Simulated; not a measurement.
# The energy per atom of La2TiO5 (Pnma)

A reference phase for chemical potentials: La2TiO5 (Pnma).

Method: plane-wave PAW DFT, PBEsol; relaxation of a reference phase for chemical potentials; PAW set soft_1.

### Step 1. Set-up

Symmetry: Pnma, No. 62, orthorhombic system. The conventional cell has a = 11.016 Å, b = 3.923 Å, c = 11.441 Å, α = 90.00°, β = 90.00°, γ = 90.00°. Nearest to La lie 7 O at 2.38 to 2.59 Å. Nearest to La lie 7 O at 2.45 to 2.53 Å. Nearest to Ti lie 5 O at 1.79 to 2.02 Å. Nearest to O lie 1 Ti at 1.79 Å and 2 La at 2.51 Å. O has 1 Ti at 1.90 Å and 3 La at 2.39 to 2.50 Å nearest. Nearest to O lie 2 Ti at 2.02 Å and 2 La at 2.53 to 2.59 Å. Farther neighbours and most contacts between anions are not listed.

### Step 2. Reference phase

Lattice and positions are set free, within the symmetry that the program keeps.

pbesol/input.yaml reads:

```yaml
crystal:
  lattice:
    - [11.0164925, 0.0, 0.0]
    - [0.0, 3.9234698, 0.0]
    - [0.0, 0.0, 11.4409319]
  atoms:
    - { symbol: La, position: [0.59680177, 0.75, 0.28419456] }
    - { symbol: La, position: [0.40319823, 0.25, 0.71580544] }
    - { symbol: La, position: [0.09680177, 0.75, 0.21580544] }
    - { symbol: La, position: [0.90319823, 0.25, 0.78419456] }
    - { symbol: La, position: [0.86379531, 0.25, 0.43928302] }
    - { symbol: La, position: [0.13620469, 0.75, 0.56071698] }
    - { symbol: La, position: [0.36379531, 0.25, 0.06071698] }
    - { symbol: La, position: [0.63620469, 0.75, 0.93928302] }
    - { symbol: Ti, position: [0.80768337, 0.25, 0.12710997] }
    - { symbol: Ti, position: [0.19231663, 0.75, 0.87289003] }
    - { symbol: Ti, position: [0.30768337, 0.25, 0.37289003] }
    - { symbol: Ti, position: [0.69231663, 0.75, 0.62710997] }
    - { symbol: O, position: [0.96414145, 0.25, 0.1686447] }
    - { symbol: O, position: [0.03585855, 0.75, 0.8313553] }
    - { symbol: O, position: [0.46414145, 0.25, 0.3313553] }
    - { symbol: O, position: [0.53585855, 0.75, 0.6686447] }
    - { symbol: O, position: [0.72047091, 0.25, 0.27009491] }
    - { symbol: O, position: [0.27952909, 0.75, 0.72990509] }
    - { symbol: O, position: [0.22047091, 0.25, 0.22990509] }
    - { symbol: O, position: [0.77952909, 0.75, 0.77009491] }
    - { symbol: O, position: [0.76283246, 0.75, 0.12358285] }
    - { symbol: O, position: [0.23716754, 0.25, 0.87641715] }
    - { symbol: O, position: [0.26283246, 0.75, 0.37641715] }
    - { symbol: O, position: [0.73716754, 0.25, 0.62358285] }
    - { symbol: O, position: [0.50810388, 0.25, 0.89799852] }
    - { symbol: O, position: [0.49189612, 0.75, 0.10200148] }
    - { symbol: O, position: [0.00810388, 0.25, 0.60200148] }
    - { symbol: O, position: [0.99189612, 0.75, 0.39799852] }
    - { symbol: O, position: [0.77331152, 0.25, 0.96542605] }
    - { symbol: O, position: [0.22668848, 0.75, 0.03457395] }
    - { symbol: O, position: [0.27331152, 0.25, 0.53457395] }
    - { symbol: O, position: [0.72668848, 0.75, 0.46542605] }
basis:
  ecutwfc: 420
  xc_grid: 2
hamiltonian:
  xc: pbesol
  pseudopotentials: { kind: paw, paw: { folder: soft_1 }, xc_functional: pbe }
kpoints:
  mp_grid: { grid: [3, 7, 3] }
scf:
  occupations: { method: fermi_dirac, width: 0.01 }
  max_iter: 150
output:
  forces: true
  stress: true
relax:
  f_tol: 0.01
  max_steps: 60
  cell: {}
checkpoint:
  write: "../pbesol.run"
  compress: false
  write_wavefunctions: false
  write_every: 100000
```

Started as:

```console
$ dft run input.yaml --threads 4 --pin off --max-ram 6594MiB --backend cpu --events-out ev --progress --plain --runs-dir out
```

Numbers of over 12 decimals in the logs are rounded to 6 here.

Output:

```text
[... repeated set-up lines and file paths are left out, and long positions are rounded to six places ...]
Engine: dft, aarch64-unknown-linux-gnu
Pseudopotentials: kind: paw
Pseudopotential: La, paw, valence charge 11, recommended cutoff 420 eV (normal), soft_1/La.paw
Pseudopotential: Ti, paw, valence charge 12, recommended cutoff 420 eV (normal), soft_1/Ti.paw
Pseudopotential: O, paw, valence charge 6, recommended cutoff 420 eV (normal), soft_1/O.paw
Functional definition: PBEsol
  exchange = pbesol_x
  correlation = pbesol_c
Crystal: 32 atoms, lattice volume = 494.510 Å³
Basis set: ecut = 420 eV, 9703 PW (Γ), exchange–correlation on 150×54×160 points (8 copies of the dense FFT grid, shifted against one another)
Bands: 160, of which v1, the nominal top of the filled ones, is band 128 counted from 1 (127 counted from 0)
Symmetry: 8 space group operations
Space group: Pnma (ITA 62), of the structure as read, at distance tolerance 7.9e-5 Å
k-points: 16 of 63
Non-local potential: La, projectors of the file, l = 0: 3, l = 1: 2, l = 2: 2, l = 3: 3
Non-local potential: Ti, projectors of the file, l = 0: 3, l = 1: 2, l = 2: 3, l = 3: 1
Non-local potential: O, projectors of the file, l = 0: 2, l = 1: 2, l = 2: 1
PAW form: soft (Blöchl's): semilocal exchange-correlation on the pseudo side does not see the compensation charge
PAW frozen core: La, regenerated for the run's functional, and the local potential with it (the file was generated under x = pbe(κ = 0.804, μ = 0.219515), c = pbe(β = 0.066725))
PAW frozen core: Ti, regenerated for the run's functional, and the local potential with it (the file was generated under x = pbe(κ = 0.804, μ = 0.219515), c = pbe(β = 0.066725))
PAW frozen core: O, regenerated for the run's functional, and the local potential with it (the file was generated under x = pbe(κ = 0.804, μ = 0.219515), c = pbe(β = 0.066725))
PAW one-centre angular grid: La, 590 points (default); XC on 64 Gauss nodes
PAW one-centre angular grid: Ti, 590 points (default); XC on 64 Gauss nodes
PAW one-centre angular grid: O, 110 points (default); XC on 64 Gauss nodes
Initial density: superposition of atomic densities (chi_scale 0.1, normalization cell, long waves kept (reshape's long-wave potential 0.16 eV rms))
Initial wavefunctions: pseudopotential atomic-orbital guess
Functional: x = pbesol(κ = 0.804, μ = 0.123457), c = pbesol(β = 0.046)
SCF iter   1: F=—  HF=-70469.942891 eV  |F-HF|=—  |Δ(HF+E_count)|=         —  Δρ=5.46e-2  dr2=2.83e1  ethr=3.10e-3  ⟨swp⟩=5.4  Hψ=9685  notcnv=0
preconditioner: auto → Resta (q_TF=auto, 2.445 Å⁻¹)  ε∞=6.1  [insulator: Δε(μ)=2.518 eV  Ē_g=10.613 eV  σ=0.010 eV  W_gap=1.00  n_scr=134 (ndim 8)  ℏωp=24.1 eV  f_vac=0.002  D(μ)=0.00/eV (n_scr^D=0)  ε∞_Penn≈6.1]
SCF iter   2: F=—  HF=-70465.949162 eV  |F-HF|=—  |Δ(HF+E_count)|=    3.99e0  Δρ=2.74e-2  dr2=8.95e0  ethr=3.10e-3  ⟨swp⟩=7.3  Hψ=6405  notcnv=0  defer=359
SCF iter   3: F=—  HF=-70464.250218 eV  |F-HF|=—  |Δ(HF+E_count)|=    1.70e0  Δρ=1.87e-2  dr2=2.25e0  ethr=3.10e-3  ⟨swp⟩=8.0  Hψ=7740  notcnv=0  defer=477
SCF iter   4: F=—  HF=-70463.868108 eV  |F-HF|=—  |Δ(HF+E_count)|=   3.82e-1  Δρ=6.52e-3  dr2=2.94e-1  ethr=8.78e-4  ⟨swp⟩=7.8  Hψ=5118  notcnv=0  defer=465
SCF iter   5: F=—  HF=-70463.855746 eV  |F-HF|=—  |Δ(HF+E_count)|=   1.24e-2  Δρ=2.48e-3  dr2=3.91e-2  ethr=1.15e-4  ⟨swp⟩=6.2  Hψ=4561  notcnv=0  defer=475
SCF iter   6: F=—  HF=-70463.882309 eV  |F-HF|=—  |Δ(HF+E_count)|=   2.66e-2  Δρ=1.05e-3  dr2=6.39e-3  ethr=1.53e-5  ⟨swp⟩=5.9  Hψ=3635  notcnv=0  defer=460
SCF iter   7: F=—  HF=-70463.885867 eV  |F-HF|=—  |Δ(HF+E_count)|=   3.56e-3  Δρ=6.61e-4  dr2=2.28e-3  ethr=2.50e-6  ⟨swp⟩=4.4  Hψ=4101  notcnv=0  defer=448
SCF iter   8: F=—  HF=-70463.886854 eV  |F-HF|=—  |Δ(HF+E_count)|=   9.87e-4  Δρ=1.54e-4  dr2=2.31e-4  ethr=8.90e-7  ⟨swp⟩=2.8  Hψ=3781  notcnv=0  defer=443
SCF iter   9: F=—  HF=-70463.887110 eV  |F-HF|=—  |Δ(HF+E_count)|=   2.57e-4  Δρ=7.15e-5  dr2=4.04e-5  ethr=9.02e-8  ⟨swp⟩=2.6  Hψ=3654  notcnv=0  defer=443
SCF iter  10: F=—  HF=-70463.886359 eV  |F-HF|=—  |Δ(HF+E_count)|=   7.51e-4  Δρ=6.96e-5  dr2=2.09e-5  ethr=1.58e-8  ⟨swp⟩=2.4  Hψ=4119  notcnv=0  defer=441
SCF iter  11: F=—  HF=-70463.886357 eV  |F-HF|=—  |Δ(HF+E_count)|=   2.20e-6  Δρ=1.25e-5  dr2=9.74e-7  ethr=8.17e-9  ⟨swp⟩=2.1  Hψ=3501  notcnv=0  defer=441
SCF iter  12: F=—  HF=-70463.886358 eV  |F-HF|=—  |Δ(HF+E_count)|=   1.05e-6  Δρ=6.88e-6  dr2=2.48e-7  ethr=3.80e-10  ⟨swp⟩=2.0  Hψ=3689  notcnv=0  defer=440
SCF iter  13: F=-70463.886358 eV  HF=-70463.886358 eV  |F-HF|=1.44e-9  |Δ(HF+E_count)|=   1.21e-7  Δρ=1.99e-6  dr2=1.92e-8  ethr=3.91e-11  ⟨swp⟩=4.4  Hψ=8440  notcnv=0
SCF 1 converged in 13 iterations: F = -70463.886358 eV  dr2 = 1.92e-8
  greatest PAW one-centre occupation: 0.998 electrons in one spin orbital (limit 2), on the Ti atom at site 11 (counted from 0), in its partial waves of l = 0
relax step   1: F+E_penalty+E_count = -70463.88635831 eV  Δ(F+E_penalty+E_count) = +0.000e0 eV  max|allowed force component| = 1.521e-1 eV/Å  Δτ_max = 0.0000 Å  P = -2.945 GPa  Ω = 494.510 Å³  (13 SCF iters, dr2 threshold 1.00e-7 eV, accepted)
[... the SCF cycles and remarks between the steps are left out from here to the last step ...]
relax step   2: F+E_penalty+E_count = -70463.82992032 eV  Δ(F+E_penalty+E_count) = +5.644e-2 eV  max|allowed force component| = 4.184e-1 eV/Å  Δτ_max = 0.0434 Å  P = +3.333 GPa  Ω = 472.648 Å³  energy of the carried Pulay correction = +4.295e-2 eV  (9 SCF iters, dr2 threshold 3.20e-6 eV, rejected (line search))
relax step   3: F+E_penalty+E_count = -70464.00305196 eV  Δ(F+E_penalty+E_count) = -1.167e-1 eV  max|allowed force component| = 4.586e-2 eV/Å  Δτ_max = 0.0208 Å  P = -0.055 GPa  Ω = 484.951 Å³  energy of the carried Pulay correction = +1.854e-2 eV  (14 SCF iters, accepted)
relax step   4: F+E_penalty+E_count = -70464.00449257 eV  Δ(F+E_penalty+E_count) = -1.441e-3 eV  max|allowed force component| = 4.426e-2 eV/Å  Δτ_max = 0.0072 Å  P = +0.043 GPa  Ω = 484.678 Å³  energy of the carried Pulay correction = +1.908e-2 eV  (7 SCF iters, dr2 threshold 1.31e-7 eV, accepted)
relax step   5: F+E_penalty+E_count = -70464.00503056 eV  Δ(F+E_penalty+E_count) = -5.380e-4 eV  max|allowed force component| = 5.351e-2 eV/Å  Δτ_max = 0.0135 Å  P = -0.013 GPa  Ω = 484.985 Å³  energy of the carried Pulay correction = +1.848e-2 eV  (7 SCF iters, dr2 threshold 1.22e-7 eV, accepted)
relax step   6: F+E_penalty+E_count = -70464.00472677 eV  Δ(F+E_penalty+E_count) = +3.038e-4 eV  max|allowed force component| = 4.080e-2 eV/Å  Δτ_max = 0.0084 Å  P = +0.023 GPa  Ω = 484.904 Å³  energy of the carried Pulay correction = +1.863e-2 eV  (7 SCF iters, dr2 threshold 1.79e-7 eV, rejected (line search))
relax step   7: F+E_penalty+E_count = -70464.00542549 eV  Δ(F+E_penalty+E_count) = -3.949e-4 eV  max|allowed force component| = 5.575e-3 eV/Å  Δτ_max = 0.0024 Å  P = +0.006 GPa  Ω = 484.970 Å³  energy of the carried Pulay correction = +1.851e-2 eV  (10 SCF iters, accepted)
relax step   8: F+E_penalty+E_count = -70463.98856771 eV  Δ(F+E_penalty+E_count) = +1.686e-2 eV  max|allowed force component| = 5.505e-3 eV/Å  Δτ_max = 0.0000 Å  P = -0.061 GPa  Ω = 484.970 Å³  stress off target by 7.84e-2 GPa  SCF on the basis re-selected at this cell (its energy is not comparable with the rows above)  (7 SCF iters)
relax step   9: F+E_penalty+E_count = -70463.98912861 eV  Δ(F+E_penalty+E_count) = -5.609e-4 eV  max|allowed force component| = 1.461e-3 eV/Å  Δτ_max = 0.0018 Å  P = +0.001 GPa  Ω = 484.726 Å³  energy of the carried Pulay correction = +4.756e-4 eV  (7 SCF iters, dr2 threshold 1.54e-8 eV, accepted)
iter 1 solved again at ethr=1.27e-7 eV; its pass at ethr=3.10e-3 eV (dr2=3.25e-4 eV) is discarded
SCF iter   1: F=—  HF=-70463.989885 eV  |F-HF|=—  |Δ(HF+E_count)|=         —  Δρ=3.47e-6  dr2=1.34e-8  ethr=1.27e-7  ⟨swp⟩=9.3  Hψ=20924  notcnv=0  defer=22
eigensolver tolerance schedule: the retry pair's looser diagonalisation over-reported the residual by 24204.36 of it (diagonalisation noise at 107.93 of the residual, at the tolerance the schedule requests for it); [...]
SCF iter   2: F=—  HF=-70463.988710 eV  |F-HF|=—  |Δ(HF+E_count)|=   1.17e-3  Δρ=1.60e-6  dr2=5.14e-9  ethr=5.24e-12  ⟨swp⟩=3.0  Hψ=6688  notcnv=0  defer=18
SCF iter   3: F=—  HF=-70463.988710 eV  |F-HF|=—  |Δ(HF+E_count)|=   5.68e-9  Δρ=7.64e-7  dr2=2.31e-9  ethr=2.01e-12  ⟨swp⟩=2.0  Hψ=3293  notcnv=0  defer=18
SCF iter   4: F=—  HF=-70463.988710 eV  |F-HF|=—  |Δ(HF+E_count)|=   2.34e-9  Δρ=3.44e-7  dr2=8.75e-10  ethr=1.00e-12  ⟨swp⟩=2.0  Hψ=3621  notcnv=0  defer=18
SCF iter   5: F=-70463.988710 eV  HF=-70463.988710 eV  |F-HF|=1.31e-10  |Δ(HF+E_count)|=  5.53e-10  Δρ=1.70e-7  dr2=1.87e-10  ethr=1.00e-12  ⟨swp⟩=3.0  Hψ=9676  notcnv=0
SCF 10 converged in 5 iterations: F = -70463.988710 eV  dr2 = 1.87e-10
relax step  10: F+E_penalty+E_count = -70463.98871037 eV  Δ(F+E_penalty+E_count) = +4.182e-4 eV  max|allowed force component| = 1.455e-3 eV/Å  Δτ_max = 0.0000 Å  P = +0.000 GPa  Ω = 484.726 Å³  stress off target by 9.51e-3 GPa  SCF on the basis re-selected at this cell (its energy is not comparable with the rows above)  (5 SCF iters)
basis re-selected at this cell: Δ(F+E_penalty+E_count) = +4.182e-4 eV, ΔP = -0.001 GPa vs the last step (what re-selecting the basis moved, of the pressure what is left beyond the Pulay correction that the steps carried, after the strain that the cell walked [...]
SCF converged after 5 iterations
Free energy (F): -70463.988710 eV
Harris-Foulkes:  -70463.988710 eV  (|F-HF|=1.31e-10)
Internal energy: -70463.988710 eV  (E = F + TS)
E sigma→0 (E₀):  -70463.988710 eV
Fermi energy:    9.930408 eV
--- Per-component energies (eV) ---
  E_band       = -1067.517964
  E_kinetic    = 5989.415349
  E_local      = -15343.506236  (includes V_loc(G=0)·N_el)
  E_nonlocal   = 2000.764730
  E_hartree    = 6002.705976
  E_xc         = -3026.575215
  E_vxc        = -3573.466292  (∫ρ·V_xc dr)
  E_paw        = -49833.026087  (= ΣΔE_a)
  E_vpaw       = -2146.151939  (= ΣTr[D̂ρ^β])
  E_aug_tail   = 0.015055  (compensation charges beyond the density's cutoff)
  E_ewald      = -16256.397868
  E_core_change = 2.615586  (= ΣΔE_core)
  E_smearing   = -0.000000  (= −TS)
  E_closure    = -0.000000  (closes the sum)
  Σ components = -70463.988710   (vs F -70463.988710, Δ=0.00e0)
--- Forces (eV/Å), atoms counted from 1 ---
  atom   1  La     0.00031406     0.00000000    -0.00070431
  atom   2  La    -0.00031406     0.00000000     0.00070431
  atom   3  La     0.00031406    -0.00000000     0.00070431
  atom   4  La    -0.00031406     0.00000000    -0.00070431
  atom   5  La     0.00051981     0.00000000    -0.00088022
  atom   6  La    -0.00051981    -0.00000000     0.00088022
  atom   7  La     0.00051981    -0.00000000     0.00088022
  atom   8  La    -0.00051981     0.00000000    -0.00088022
  atom   9  Ti    -0.00145502    -0.00000000     0.00063346
  atom  10  Ti     0.00145502     0.00000000    -0.00063346
  atom  11  Ti    -0.00145502     0.00000000    -0.00063346
  atom  12  Ti     0.00145502    -0.00000000     0.00063346
  atom  13  O      0.00078827    -0.00000000     0.00092719
  atom  14  O     -0.00078827     0.00000000    -0.00092719
  atom  15  O      0.00078827     0.00000000    -0.00092719
  atom  16  O     -0.00078827    -0.00000000     0.00092719
  atom  17  O      0.00100358     0.00000000    -0.00065130
  atom  18  O     -0.00100358    -0.00000000     0.00065130
  atom  19  O      0.00100358    -0.00000000     0.00065130
  atom  20  O     -0.00100358     0.00000000    -0.00065130
  atom  21  O     -0.00009396     0.00000000     0.00001601
  atom  22  O      0.00009396    -0.00000000    -0.00001601
  atom  23  O     -0.00009396     0.00000000    -0.00001601
  atom  24  O      0.00009396    -0.00000000     0.00001601
  atom  25  O      0.00080826     0.00000000    -0.00055803
  atom  26  O     -0.00080826    -0.00000000     0.00055803
  atom  27  O      0.00080826    -0.00000000     0.00055803
  atom  28  O     -0.00080826     0.00000000    -0.00055803
  atom  29  O     -0.00020698     0.00000000    -0.00012926
  atom  30  O      0.00020698    -0.00000000     0.00012926
  atom  31  O     -0.00020698    -0.00000000     0.00012926
  atom  32  O      0.00020698     0.00000000    -0.00012926
  max |Σ_I F_I| component: 4.34e-19 eV/Å
--- Stress (GPa, compression-positive) ---
        0.002115      -0.000000       0.000000
       -0.000000       0.007820       0.000000
        0.000000       0.000000      -0.009512
  P = ⅓ Tr σ = 0.0001 GPa (0.001 kbar)
--- Relaxed structure (8 steps of the walk, 6 accepted, 2 SCFs on fresh bases) ---
  F+E_penalty+E_count = -70463.98871037 eV   max|allowed force component| = 1.455e-3 eV/Å   (the final SCF, on the basis selected at the relaxed cell)
  cell:  # Å, volume = 484.7261 Å³
    - [10.956323, 0, 0]
    - [0, 3.898856, 0]
    - [0, 0, 11.347349]
  atoms:
    - { symbol: La, position: [0.596046, 0.75, 0.283622] }
    - { symbol: La, position: [0.403954, 0.250000, 0.716378] }
    - { symbol: La, position: [0.096046, 0.75, 0.216378] }
    - { symbol: La, position: [0.903954, 0.250000, 0.783622] }
    - { symbol: La, position: [0.863795, 0.250000, 0.439043] }
    - { symbol: La, position: [0.136205, 0.75, 0.560957] }
    - { symbol: La, position: [0.363795, 0.250000, 0.060957] }
    - { symbol: La, position: [0.636205, 0.75, 0.939043] }
    - { symbol: Ti, position: [0.806050, 0.250000, 0.127843] }
    - { symbol: Ti, position: [0.193950, 0.75, 0.872157] }
    - { symbol: Ti, position: [0.306050, 0.250000, 0.372157] }
    - { symbol: Ti, position: [0.693950, 0.75, 0.627843] }
    - { symbol: O, position: [0.961890, 0.250000, 0.171221] }
    - { symbol: O, position: [0.038110, 0.75, 0.828779] }
    - { symbol: O, position: [0.461890, 0.250000, 0.328779] }
    - { symbol: O, position: [0.538110, 0.75, 0.671221] }
    - { symbol: O, position: [0.718514, 0.250000, 0.271236] }
    - { symbol: O, position: [0.281486, 0.75, 0.728764] }
    - { symbol: O, position: [0.218514, 0.250000, 0.228764] }
    - { symbol: O, position: [0.781486, 0.75, 0.771236] }
    - { symbol: O, position: [0.759852, 0.75, 0.124088] }
    - { symbol: O, position: [0.240148, 0.250000, 0.875912] }
    - { symbol: O, position: [0.259852, 0.75, 0.375912] }
    - { symbol: O, position: [0.740148, 0.250000, 0.624088] }
    - { symbol: O, position: [0.508689, 0.250000, 0.898629] }
    - { symbol: O, position: [0.491311, 0.75, 0.101371] }
    - { symbol: O, position: [0.008689, 0.250000, 0.601371] }
    - { symbol: O, position: [0.991311, 0.75, 0.398629] }
    - { symbol: O, position: [0.773669, 0.250000, 0.965241] }
    - { symbol: O, position: [0.226331, 0.75, 0.034759] }
    - { symbol: O, position: [0.273669, 0.250000, 0.534759] }
    - { symbol: O, position: [0.726331, 0.75, 0.465241] }
```

It took 4.3 min on 4 threads of Arm Neoverse V2, shared host; peak memory 2.5 GiB; 17 min of CPU time.

Step by step:

```csv
step,energy less that of the first step (eV),largest force component (eV/Å),pressure (GPa),volume (Å³)
1,0.0000,0.1521,-2.94,494.51
2,0.0564,0.4184,3.33,472.65
3,-0.1167,0.0459,-0.05,484.95
4,-0.1181,0.0443,0.04,484.68
5,-0.1187,0.0535,-0.01,484.98
6,-0.1184,0.0408,0.02,484.90
7,-0.1191,0.0056,0.01,484.97
8,-0.1022,0.0055,-0.06,484.97
9,-0.1028,0.0015,0.00,484.73
10*,-0.1024,0.0015,0.00,484.73
```

Relaxation steps marked * repeat the geometry before them on a plane-wave basis chosen anew for their cell, so energy and pressure can jump there. The log counts 2 steps on a newly chosen plane-wave basis, not all of them marked here; energy and pressure can jump at such steps. Relaxation steps 2, 6 were tried and not accepted.

Forces are held to the 8 operations that the run works with; a distortion that breaks them can't arise in this run.

```csv
"conventional cell, symmetrised",before,after,change
a (Å),11.016,10.956,-0.5 %
b (Å),3.923,3.899,-0.6 %
c (Å),11.441,11.347,-0.8 %
volume (Å³/atom),15.45,15.15,-2.0 %
```

The atoms that moved most (Å, as changes of fractional coordinates times the final cell):

| atom | dx | dy | dz | length |
| --- | --- | --- | --- | --- |
| O15 | -0.025 | 0.000 | -0.029 | 0.038 |
| O13 | -0.025 | 0.000 | 0.029 | 0.038 |
| O16 | 0.025 | 0.000 | 0.029 | 0.038 |
| O14 | 0.025 | 0.000 | -0.029 | 0.038 |
| O24 | 0.033 | 0.000 | 0.006 | 0.033 |
| O22 | 0.033 | 0.000 | -0.006 | 0.033 |
| O21 | -0.033 | 0.000 | 0.006 | 0.033 |
| O23 | -0.033 | 0.000 | -0.006 | 0.033 |

The relaxed structure:

```
La Ti O
1.0
    10.95632    0.00000    0.00000
     0.00000    3.89886    0.00000
     0.00000    0.00000   11.34735
La Ti O
8 4 20
Direct
  0.59605 0.75000 0.28362
  0.40395 0.25000 0.71638
  0.09605 0.75000 0.21638
  0.90395 0.25000 0.78362
  0.86379 0.25000 0.43904
  0.13621 0.75000 0.56096
  0.36379 0.25000 0.06096
  0.63621 0.75000 0.93904
  0.80605 0.25000 0.12784
  0.19395 0.75000 0.87216
  0.30605 0.25000 0.37216
  0.69395 0.75000 0.62784
  0.96189 0.25000 0.17122
  0.03811 0.75000 0.82878
  0.46189 0.25000 0.32878
  0.53811 0.75000 0.67122
  0.71851 0.25000 0.27124
  0.28149 0.75000 0.72876
  0.21851 0.25000 0.22876
  0.78149 0.75000 0.77124
  0.75985 0.75000 0.12409
  0.24015 0.25000 0.87591
  0.25985 0.75000 0.37591
  0.74015 0.25000 0.62409
  0.50869 0.25000 0.89863
  0.49131 0.75000 0.10137
  0.00869 0.25000 0.60137
  0.99131 0.75000 0.39863
  0.77367 0.25000 0.96524
  0.22633 0.75000 0.03476
  0.27367 0.25000 0.53476
  0.72633 0.75000 0.46524
```

This step gave:

- energy per atom on the program's zero: -2201.9996 eV

The relaxation ends with a largest force component of 0.0015 eV/Å and a pressure of 0.00 GPa.

### Step 3. Outcome

```yaml
formation_energy_from_la_dhcp_ti_hcp_and_o_o2_molecule: -3.462 eV/atom
volume_per_atom_start_and_end: 15.45 and 15.15 Å³
cell_vectors_at_the_end_lengths: 10.956, 3.899, 11.347 Å
```

**Reading.** The cell shrank by 2.0 % in volume. First to last step the energy falls by 0.102 eV, across changes of basis; the largest move, 0.038 Å, is that of O15 and 3 other atoms alike. The energy per atom is on the program's own zero and has a meaning only in differences between runs alike.

[Logs are printed without paths, hosts, clocks, repeated set-up lines and the standing remarks that a program may print on its own settings, such as how far it seeks lower states.]

[Elemental Th, Pa, Ac and Ra were run at their measured lattice, without relaxation.]

[Hosts, paths, dates, database ids (printed as entryN), source tags and the programs' standing remarks are cut or masked in the printed files.]
